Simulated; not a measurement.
# Phonons of SnSb (F-43m) against volume, part 2 of 2

Aim: how the phonons of SnSb (F-43m) shift with volume, and the thermal expansion that follows.

DFT PBEsol, scalar-relativistic, plane waves, PAW; PAW set soft_1.

So far, highest frequency on the path or at a solved wavevector (cm⁻¹): step 2 (response at finite wavevector) 145; step 4 (phonons at the other volume, volume ratio 0.97) 151.

**6. Phonons at the other volume, volume ratio 1.03**

The phonons are repeated at this volume on the same k and q meshes.

File input.yaml:

```yaml
crystal:
  lattice:
    - [0.0, 3.4194260017, 3.4194260017]
    - [3.4194260017, 0.0, 3.4194260017]
    - [3.4194260017, 3.4194260017, 0.0]
  atoms:
    - { symbol: Sn, position: [0.0, 0.0, 0.0] }
    - { symbol: Sb, position: [0.75, 0.75, 0.75] }
kpoints:
  mp_grid: { grid: [12, 12, 12] }
hamiltonian:
  xc: pbesol
  pseudopotentials: { kind: paw, paw: { folder: soft_1 }, xc_functional: pbe }
scf:
  occupations: { method: methfessel_paxton, width: 0.2 }
output:
  eigenvalues: true
phonons:
  method: dfpt
  qmesh: [4, 4, 4]
  temperatures: { t_max: 1000, t_step: 50 }
  qpath:
    path:
      - [[0.0, 0.0, 0.0], [-0.5, -0.5, 0.0], [-0.375, -0.375, 0.25]]
      - [[-0.375, 0.0, 0.375], [0.0, 0.0, 0.0], [0.0, 0.0, 0.5], [-0.5, -0.25, 0.25], [-0.5, -0.5, 0.0]]
    npoints: 10
```

Command:

```sh
> dft run input.yaml --threads 4 --pin off --max-ram 10240MiB --backend cpu --events-out ev --progress --plain --runs-dir out
```

Numbers of over 12 decimals in the logs are rounded to 6 here.

Log:

```text
[...]
Crystal: 2 atoms, lattice volume = 79.963 Å³
Basis set: ecut = 420 eV, 1471 PW (Γ), exchange–correlation on 72×72×72 points (8 copies of the dense FFT grid, shifted against one another)
Bands: 19, of which v1, the nominal top of the filled ones, is band 15 counted from 1 (14 counted from 0)
Symmetry: 24 space group operations
k-points: 72 of 1728 (time reversal used)
[...]
k-point 71: bands = [... 11 lower, -1.1619, 3.0090, 3.0752, 7.9115, 8.4703, 9.2571, 9.7794, 13.1149]
[...]
ASR residual: 3.944e-5 → 0.000e0 eV/Å²; symmetrization residual: 2.677e-5 eV/Å²
  ASR residual per site (eV/Å²): 3.88e-5 3.94e-5
  Γ frequencies (cm⁻¹): 0.00 0.00 0.00 130.77 130.77 130.77
--- Phonons (arbitrary-q DFPT): 8 irreducible q on the 4×4×4 mesh ---
[...]
interpolated dispersion: 62 rows × 6 modes
[...]
[key lines of the parts left out:]
SCF converged after 10 iterations
Free energy (F): -12357.498047 eV
Fermi energy:    6.585902 eV
```

Elapsed: 11 min, on 4 threads of Arm Neoverse V1, shared host; peak memory 5.5 GiB.

Numbers from this step:

```
sum-rule residual before enforcement                    : 3.94e-5 eV/Å²
lowest frequency on the path                            : -35.62 cm⁻¹
highest frequency on the path or at a solved wavevector : 139 cm⁻¹
highest optical mode at the zone centre (no LO-TO term) : 130.8 cm⁻¹
lowest optical zone-centre mode                         : 130.8 cm⁻¹
lowest mode on the q mesh (acoustic modes at Γ apart)   : -33.05 cm⁻¹
```

Frequencies (cm⁻¹) solved at each irreducible wavevector; negative means imaginary. Frequencies by wavevector, by row:

```tsv
q in reciprocal lattice units	star	mode 1	mode 2	mode 3	mode 4	mode 5	mode 6
0 0 0	1	0	0	0	130.8	130.8	130.8
0 0 0.25	8	-7.8	-7.8	15.6	126.7	135.2	135.2
0 0 -0.5	4	-4.8	-4.8	65.5	90.7	133.7	133.7
0 0.25 0.25	6	-21.1	-21.1	39	110.6	137.8	137.8
0 0.25 -0.5	24	-16.6	-11.1	59.1	101.2	119.6	127.6
0 0.25 -0.25	12	-33	-9.2	48	111.7	117.1	132.2
0 -0.5 -0.5	3	30	30	63.7	106.2	121.4	121.4
0.25 -0.5 -0.25	6	-23.5	16.9	64.2	109.3	111.8	114.2
```

The highest optical mode at the zone centre (no LO-TO term) is 130.8 cm⁻¹, -5.9 cm⁻¹ against the base run.

**7. Grüneisen parameters**

The Grüneisen parameter of a mode is minus the logarithmic change of its frequency with volume, −d ln ω / d ln V; weighted by heat capacity it gives the expansion.

This step gave:

```yaml
bulk_modulus: 32.8 GPa
```

The phonon branches at the labelled points (cm⁻¹):

```tsv
point	branch 1	branch 2	branch 3	branch 4	branch 5	branch 6
Γ	0	0	0	137	137	137
halfway	-26	-26	39	114	144	144
X	23	23	68	107	128	128
halfway	12	16	68	109	123	129
U	-23	13	61	109	114	132
jump to K	-23	13	61	109	114	132
halfway	-38	7	37	127	135	139
Γ	0	0	0	137	137	137
halfway	-14	-14	16	132	141	141
L	-15	-15	74	93	140	140
halfway	-33	-8	64	99	126	134
W	-33	-17	68	112	117	121
halfway	-18	11	69	110	123	125
X	23	23	68	107	128	128
```

The same for volume x 0.97:

```tsv
point	branch 1	branch 2	branch 3	branch 4	branch 5	branch 6
Γ	0	0	0	143	143	143
X	9	9	75	108	136	136
U	-31	-17	66	112	121	139
K	-31	-17	66	112	121	139
Γ	0	0	0	143	143	143
L	-21	-21	80	98	147	147
W	-40	-30	74	116	124	129
X	9	9	75	108	136	136
```

The same for volume x 1.03:

```tsv
point	branch 1	branch 2	branch 3	branch 4	branch 5	branch 6
Γ	0	0	0	131	131	131
X	30	30	64	106	121	121
U	-11	24	58	106	109	125
K	-11	24	58	106	109	125
Γ	0	0	0	131	131	131
L	-5	-5	66	91	134	134
W	-24	17	64	109	112	114
X	30	30	64	106	121	121
```

The first set of phonon branches as a text plot (rows in cm⁻¹):

```
    147 |   ****
    139 |***    **          **************************
    131 |  *      **********   ***          *       *****      **
    123 |   ***        *     ***             *        *********
    115 |      *        *******               *          ****
    107 |       *************                  *        *    ****
     99 |                                       *    ***
     91 |                                        ****
     82 |
     74 |                                        ***
     66 |           ******                      *   *** *********
     58 |        ***      **                   *       *
     50 |       *           ***
     42 |      *               *              *
     34 |    **                 *            *
     26 |   *        *           *                              *
     18 |  *        * **                    *           *     ***
     10 | *       **   ****     *****                  *
      2 |*                           ***                     *
     -7 | *                *        **  ***           *  *  * *
    -15 |  *     *      *      *         *************    **
    -23 |   *****        ** ***     *              **        *
    -31 |                  * **  ***                 **  ****
    -39 |                      **                      **
         Γ           X  U|K            Γ         L        W     X
```

**8. Outcome**

```yaml
bulk_modulus: 32.8 GPa
```

**Reading.** No expansion is given, because modes are imaginary at one volume or more. The highest optical mode at Γ goes from 143 to 131 cm⁻¹ as the cell grows, a Grüneisen parameter of 1.53. Branches are matched by rank, so values near crossings are rough. Where the functional closes the gap at Γ, the partly filled states at that one point of a Γ-centred mesh soften the zone-centre modes by up to a few per cent. With no gap, or one that is small against the smearing, the frequencies hang on the k mesh and the smearing, most of all near Kohn anomalies. The phonon runs are without spin polarisation, although the cell has an odd electron count. Spin-orbit coupling is left out, which can matter for the heavy elements here. The PAW files were made for PBE and serve the other functionals too. A phonon run warned that its eigensolver left some bands unconverged in a pass.

[Logs are printed without paths, hosts, clocks, repeated set-up lines and the standing remarks that a program may print on its own settings, such as how far it seeks lower states.]

[Hosts, paths, dates, database ids (printed as entryN), source tags and the programs' standing remarks are cut or masked in the printed files.]
